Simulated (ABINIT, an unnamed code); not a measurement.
# LiGeN (P6_3mc): changed settings of a GW run in ABINIT

A base run on LiGeN (P6_3mc), then changed inputs.

Calculated with ABINIT 10.8.3; PBE and many-body steps on it, plane waves.

**1. The starting structure**

Symmetry: P6_3mc, No. 186, hexagonal system. The conventional cell has a = 3.012 Å, b = 3.012 Å, c = 9.419 Å, α = 90.00°, β = 90.00°, γ = 120.00°. Li has 3 N at 2.18 Å nearest. Ge has 3 N at 2.00 Å nearest. N has 3 Ge at 2.00 Å and 3 Li at 2.18 Å nearest. Farther neighbours and most contacts between anions are not listed.

The cell and positions are those that the Materials Project relaxed with its own functionals (PBE, PBE+U or r2SCAN), kept fixed.

**2. Screening, 3×3×1 mesh, 71 bands, screening to 114.3 eV**

This step: ABINIT 10.8.3; RPA screening on PBE, plane waves, norm-conserving pseudopotentials.

The RPA dielectric matrix is built and inverted for each q.

The input, run.abi:

```
acell 3*1.0 Angstrom
rprim 
  3.012408535488 -0.000000000022 0.000000000000
  -1.506204267725 2.608822318321 0.000000000000
  0.000000000000 0.000000000000 9.419459000000
ntypat 3
znucl 3 32 7
natom 6
typat 1 1 2 2 3 3
xred 
  0.666666666667 0.333333333333 0.743392000000
  0.333333333333 0.666666666667 0.243392000000
  -0.000000000000 -0.000000000000 0.498023000000
  -0.000000000000 -0.000000000000 0.998023000000
  0.333333333333 0.666666666667 0.603223000000
  0.666666666667 0.333333333333 0.103223000000
pp_dirpath "pseudos"
pseudos "Li.upf, Ge.upf, N.upf"
ecut 36
ngkpt 3 3 1
nshiftk 1
shiftk 0 0 0
kptopt 1
chksymbreak 0
istwfk *1
occopt 1
irdwfk 1
optdriver 3
nband 71
ecuteps 4.2
inclvkb 2
awtr 1
symchi 1
indata_prefix "in"
outdata_prefix "out"
tmpdata_prefix "tmp"
```

Run with:

```bash
> OMP_NUM_THREADS=1 mpirun -n 4 abinit run.abi > log
```

What it wrote:

```text
.Version 10.8.3 of ABINIT. v10.8.2 released Aug 2026.

 Symmetries : space group P6_3 m c (#186); Bravais hP (primitive hexag.)
[... echo of the input left out ...]
== DATASET  1 ==================================================================
-   mpi_nproc: 4, omp_nthreads: 1 (-1 if OMP is not activated)

--- !DatasetInfo
iteration_state: {dtset: 1, }
dimensions: {natom: 6, nkpt: 3, mband: 71, nsppol: 1, nspinor: 1, nspden: 1, mpw: 5227, }
cutoff_energies: {ecut:  36.0, pawecutdg:  -1.0, }
electrons: {nelect:   4.40000000E+01, charge:   0.00000000E+00, occopt:   1.00000000E+00, tsmear:   1.00000000E-02, }

 SCREENING: Calculation of the susceptibility and dielectric matrices

 Based on a program developped by R.W. Godby, V. Olevano, G. Onida, and L. Reining.
 Incorporated in ABINIT by V. Olevano, G.-M. Rignanese, and M. Torrent.
.Using double precision arithmetic ; gwpc =  8

[... cell and pseudopotentials left out ...]
--------------------------------------------------------------------------------

 ==== K-mesh for the wavefunctions ====
 Number of points in the irreducible wedge :     3
[... list of points left out ...]
 Together with 12 symmetry operations and time-reversal symmetry
 yields     9 points in the full Brillouin Zone.

 ==== Q-mesh for the screening function ====
 Number of points in the irreducible wedge :     3
[... list of points left out ...]
 Together with 12 symmetry operations and time-reversal symmetry
 yields     9 points in the full Brillouin Zone.

 setmesh: FFT mesh size selected  =    18x   18x   72
          total number of points  =        23328

 vcoul_init : cutoff-mode = AUXILIARY_FUNCTION
 q-points for optical limit:   1
     1)      0.000010    0.000020    0.000030

- screening: taking advantage of time-reversal symmetry
- Maximum band index for partially occupied states nbvw = 22
- Remaining bands to be divided among processors   nbcw = 49
- Number of bands treated by each node ~12

 Number of electrons calculated from density =   44.0000; Expected =   44.0000
 average of density, n =  0.088079
 r_s =    1.3943
 omega_plasma =   28.6280 [eV]

 calculating chi0 at frequencies [eV] :
  1    0.000000E+00    0.000000E+00
  2    0.000000E+00    2.862803E+01

--------------------------------------------------------------------------------
  q-point number  1        q = ( 0.000000, 0.000000, 0.000000) [r.l.u.]
--------------------------------------------------------------------------------
[... chi0 elements left out ...]
 For q-point:  0.000010 0.000020 0.000030
  dielectric constant =  11.9728
  dielectric constant without local fields =  13.5160

  Average fulfillment of the sum rule on Im[epsilon] for q-point    1 :     43.45  [%]
[... wings left out ...]
  q-point number  2        q = ( 0.333333, 0.000000, 0.000000) [r.l.u.]
--------------------------------------------------------------------------------
[... chi0 elements left out ...]
  Average fulfillment of the sum rule on Im[epsilon] for q-point    2 :     41.83  [%]

 [... 1 further q-points ...]
```

The job ended after 6.8 s (4 MPI ranks of Arm Neoverse V2, shared host; peak memory 0.65 GiB; 27 s of CPU time).

Numbers from this step:

```
ε∞ with local fields, on this mesh, along the program's q direction : 11.97
the same without local fields                                       : 13.52
plasma frequency                                                    : 28.63 eV
plane waves in the screening matrix                                 : 215
```

Local fields lower ε∞ by 11 %. On a Γ-centred mesh this coarse the value itself is usually too large, while a short band sum pulls it down.

**3. Base**

The self-energy is evaluated for the states that the input lists, and the levels follow from it, in one-shot runs by the linearised quasiparticle equation.

This step: G0W0 on PBE, plane waves, norm-conserving pseudopotentials.

Edit run.abi of step 2 so:

```diff
@@ -27,8 +27,17 @@
 irdwfk 1
-optdriver 3
+optdriver 4
 nband 71
+gwcalctyp 0
+ecutsigx 36
+symsigma 1
+nkptgw 2
+kptgw 
+  0.3333333333 0.3333333333 0.0000000000
+  0.0000000000 0.0000000000 0.0000000000
+bdgw 
+  21 24
+  18 24
 ecuteps 4.2
-inclvkb 2
-awtr 1
-symchi 1
+irdscr 1
+ppmodel 1
 indata_prefix "in"
```

What it wrote:

```text
.Version 10.8.3 of ABINIT. v10.8.2 released Aug 2026.

 Symmetries : space group P6_3 m c (#186); Bravais hP (primitive hexag.)
[... echo of the input left out ...]
== DATASET  1 ==================================================================
-   mpi_nproc: 4, omp_nthreads: 1 (-1 if OMP is not activated)

--- !DatasetInfo
iteration_state: {dtset: 1, }
dimensions: {natom: 6, nkpt: 3, mband: 71, nsppol: 1, nspinor: 1, nspden: 1, mpw: 5227, }
cutoff_energies: {ecut:  36.0, pawecutdg:  -1.0, }
electrons: {nelect:   4.40000000E+01, charge:   0.00000000E+00, occopt:   1.00000000E+00, tsmear:   1.00000000E-02, }

 SIGMA: Calculation of the GW corrections

 Based on a program developped by R.W. Godby, V. Olevano, G. Onida, and L. Reining.
 Incorporated in ABINIT by V. Olevano, G.-M. Rignanese, and M. Torrent.
.Using double precision arithmetic ; gwpc =  8

[... cell and pseudopotentials left out ...]
--------------------------------------------------------------------------------

 ==== K-mesh for the wavefunctions ====
 Number of points in the irreducible wedge :     3
[... list of points left out ...]
 Together with 12 symmetry operations and time-reversal symmetry
 yields     9 points in the full Brillouin Zone.

 ==== Q-mesh for screening function ====
 Number of points in the irreducible wedge :     3
[... list of points left out ...]
 Together with 12 symmetry operations and time-reversal symmetry
 yields     9 points in the full Brillouin Zone.

 vcoul_init : cutoff-mode = AUXILIARY_FUNCTION
 q-points for optical limit:   1
     1)      0.000010    0.000020    0.000030
 setmesh: FFT mesh size selected  =    27x   27x  100
          total number of points  =        72900

 Number of electrons calculated from density =   44.0000; Expected =   44.0000
 average of density, n =  0.088079
 r_s =    1.3943
 omega_plasma =   28.6280 [eV]

 === KS Band Gaps ===
  >>>> For spin  1
   Minimum direct gap =   2.6112 [eV], located at k-point      :   0.3333  0.3333  0.0000
   Fundamental gap    =   2.6112 [eV], Top of valence bands at :   0.3333  0.3333  0.0000
                                       Bottom of conduction at :   0.3333  0.3333  0.0000
 SIGMA fundamental parameters:
 PLASMON POLE MODEL  1
 number of plane-waves for SigmaX                 5227
 number of plane-waves for SigmaC and W            215
 number of plane-waves for wavefunctions          5227
 number of bands                                    71
 number of independent spin polarizations            1
 number of spinorial components                      1
 number of k-points in IBZ                           3
 number of q-points in IBZ                           3
 number of symmetry operations                      12
 number of k-points in BZ                            9
 number of q-points in BZ                            9
 number of frequencies for dSigma/dE                 9
 frequency step for dSigma/dE [eV]                0.25
 number of omega for Sigma on real axis              0
 max omega for Sigma on real axis  [eV]           0.00
 zcut for avoiding poles [eV]                     0.10

 EPSILON^-1 parameters (SCR file):
 dimension of the eps^-1 matrix on file            215
 dimension of the eps^-1 matrix used               215
 number of plane-waves for wavefunctions          5227
 number of bands                                    71
 number of q-points in IBZ                           3
 number of frequencies                               2
 number of real frequencies                          1
 number of imag frequencies                          1

 matrix elements of self-energy operator (all in [eV])

 Perturbative Calculation

--- !SelfEnergy_ee
iteration_state: {dtset: 1, }
kpoint     : [   0.333,    0.333,    0.000, ]
spin       : 1
KS_gap     :    2.611
QP_gap     :    3.680
Delta_QP_KS:    1.069
data: !SigmaeeData |
     Band     E0 <VxcDFT>   SigX SigC(E0)      Z dSigC/dE  Sig(E)    E-E0       E
       21   2.661 -12.067 -15.215   2.416   0.789  -0.267 -12.645  -0.578   2.082
       22   3.782 -13.602 -16.551   2.409   0.787  -0.271 -14.026  -0.425   3.358
       23   6.394 -11.545  -7.315  -3.425   0.800  -0.250 -10.901   0.644   7.038
       24   6.394 -11.545  -7.315  -3.425   0.800  -0.250 -10.901   0.644   7.038

--- !SelfEnergy_ee
iteration_state: {dtset: 1, }
kpoint     : [   0.000,    0.000,    0.000, ]
spin       : 1
KS_gap     :    2.863
QP_gap     :    3.304
Delta_QP_KS:    0.441
data: !SigmaeeData |
     Band     E0 <VxcDFT>   SigX SigC(E0)      Z dSigC/dE  Sig(E)    E-E0       E
       18   2.830 -17.416 -21.052   4.172   0.760  -0.316 -17.008   0.407   3.237
       19   2.830 -17.416 -21.052   4.172   0.760  -0.316 -17.008   0.407   3.237
       20   2.831 -17.416 -21.052   4.172   0.760  -0.316 -17.008   0.408   3.239
       21   2.831 -17.416 -21.052   4.172   0.760  -0.316 -17.008   0.408   3.239
       22   3.645 -14.894 -17.982   3.224   0.770  -0.300 -14.790   0.104   3.749
       23   6.507 -12.738  -8.133  -3.921   0.798  -0.253 -12.193   0.546   7.053
       24   7.465 -13.785  -8.696  -4.064   0.792  -0.263 -12.973   0.812   8.277

== END DATASET(S) ==============================================================
================================================================================

 -outvars: echo values of variables after computation  --------
           etotal      0.0000000000E+00
            nband          71
             nkpt           3
          spgroup         186
 [... the other variables as echoed above ...]

 Calculation completed.
```

It took 4.9 s on 4 MPI ranks; peak memory 0.43 GiB; 19 s of CPU time.

This step gave:

```
G0W0 gap on the points computed              : 3.289 eV
starting gap on the mesh                     : 2.611 eV
k of the valence top                         : 0, 0, 0
k of the conduction bottom                   : 0.3333, 0.3333, 0
Z at the valence top                         : 0.77
Z at the conduction bottom                   : 0.8
least direct G0W0 gap on the computed points : 3.304 eV
```

The gap on the mesh goes from 2.61 eV to 3.29 eV, a correction of +0.68 eV.

**4. No symmetry in the self-energy**

Edit run.abi of step 3 so:

```diff
@@ -31,3 +31,3 @@
 ecutsigx 36
-symsigma 1
+symsigma 0
 nkptgw 2
```

What it wrote:

```text
.Version 10.8.3 of ABINIT. v10.8.2 released Aug 2026.

 Symmetries : space group P6_3 m c (#186); Bravais hP (primitive hexag.)
[... echo of the input left out ...]
== DATASET  1 ==================================================================
-   mpi_nproc: 4, omp_nthreads: 1 (-1 if OMP is not activated)

--- !DatasetInfo
iteration_state: {dtset: 1, }
dimensions: {natom: 6, nkpt: 3, mband: 71, nsppol: 1, nspinor: 1, nspden: 1, mpw: 5227, }
cutoff_energies: {ecut:  36.0, pawecutdg:  -1.0, }
electrons: {nelect:   4.40000000E+01, charge:   0.00000000E+00, occopt:   1.00000000E+00, tsmear:   1.00000000E-02, }

 SIGMA: Calculation of the GW corrections

 Based on a program developped by R.W. Godby, V. Olevano, G. Onida, and L. Reining.
 Incorporated in ABINIT by V. Olevano, G.-M. Rignanese, and M. Torrent.
.Using double precision arithmetic ; gwpc =  8

[... cell and pseudopotentials left out ...]
--------------------------------------------------------------------------------

 ==== K-mesh for the wavefunctions ====
 Number of points in the irreducible wedge :     3
[... list of points left out ...]
 Together with 12 symmetry operations and time-reversal symmetry
 yields     9 points in the full Brillouin Zone.

 ==== Q-mesh for screening function ====
 Number of points in the irreducible wedge :     3
[... list of points left out ...]
 Together with 12 symmetry operations and time-reversal symmetry
 yields     9 points in the full Brillouin Zone.

 vcoul_init : cutoff-mode = AUXILIARY_FUNCTION
 q-points for optical limit:   1
     1)      0.000010    0.000020    0.000030
 setmesh: FFT mesh size selected  =    27x   27x  100
          total number of points  =        72900

 Number of electrons calculated from density =   44.0000; Expected =   44.0000
[...]
number of omega for Sigma on real axis              0
 max omega for Sigma on real axis  [eV]           0.00
 zcut for avoiding poles [eV]                     0.10

 EPSILON^-1 parameters (SCR file):
 dimension of the eps^-1 matrix on file            215
 dimension of the eps^-1 matrix used               215
 number of plane-waves for wavefunctions          5227
 number of bands                                    71
 number of q-points in IBZ                           3
 number of frequencies                               2
 number of real frequencies                          1
 number of imag frequencies                          1

 matrix elements of self-energy operator (all in [eV])

 Perturbative Calculation

--- !SelfEnergy_ee
iteration_state: {dtset: 1, }
kpoint     : [   0.333,    0.333,    0.000, ]
spin       : 1
KS_gap     :    2.611
QP_gap     :    3.680
Delta_QP_KS:    1.069
data: !SigmaeeData |
     Band     E0 <VxcDFT>   SigX SigC(E0)      Z dSigC/dE  Sig(E)    E-E0       E
       21   2.661 -12.067 -15.215   2.416   0.789  -0.267 -12.645  -0.578   2.082
       22   3.782 -13.602 -16.551   2.409   0.787  -0.271 -14.026  -0.425   3.358
       23   6.394 -11.545  -7.315  -3.425   0.800  -0.250 -10.901   0.644   7.038
[...]
--- !SelfEnergy_ee
iteration_state: {dtset: 1, }
kpoint     : [   0.000,    0.000,    0.000, ]
spin       : 1
KS_gap     :    2.863
QP_gap     :    3.304
Delta_QP_KS:    0.441
data: !SigmaeeData |
     Band     E0 <VxcDFT>   SigX SigC(E0)      Z dSigC/dE  Sig(E)    E-E0       E
[...]
23   6.507 -12.738  -8.133  -3.921   0.798  -0.253 -12.193   0.546   7.053
       24   7.465 -13.785  -8.696  -4.064   0.792  -0.263 -12.973   0.812   8.277

== END DATASET(S) ==============================================================
================================================================================

 -outvars: echo values of variables after computation  --------
           etotal      0.0000000000E+00
            nband          71
             nkpt           3
          spgroup         186
 [... the other variables as echoed above ...]

 Calculation completed.
```

The job ended after 7.3 s (4 MPI ranks; peak memory 0.51 GiB).

This step gave:

```yaml
g0w0_gap_on_the_points_computed: 3.289 eV
starting_gap_on_the_mesh: 2.611 eV
k_of_the_valence_top: 0, 0, 0
k_of_the_conduction_bottom: 0.3333, 0.3333, 0
z_at_the_valence_top: 0.77
z_at_the_conduction_bottom: 0.8
least_direct_g0w0_gap_on_the_computed_points: 3.304 eV
```

Against G0W0 in ABINIT (3×3×1 mesh, 71 bands, screening to 114.3 eV, Godby-Needs plasmon pole), the gap moves by +0.000 eV.

(Part 1 of 2 ends here.)

[Paths, hosts, dates, memory and timing lines, banners, echoed tables and standing remarks are left out of the program output.]

[Logs are printed without paths, hosts, clocks, repeated set-up lines and the standing remarks that a program may print on its own settings, such as how far it seeks lower states.]

[Runs of the session that timed out or met a known fault of the program may be left out.]

[Hosts, paths, dates, database ids (printed as entryN), source tags and the programs' standing remarks are cut or masked in the printed files.]

[G0W0 gaps are taken among the corrected bands and points alone; a level outside them can change the order at an edge.]

[Where the unnamed code stands beside ABINIT at settings called matched, ABINIT's density can come from a denser mesh and the files from another edition; pairs whose starting gaps differed by over 0.03 eV were left out, so agreement reads better than it is.]
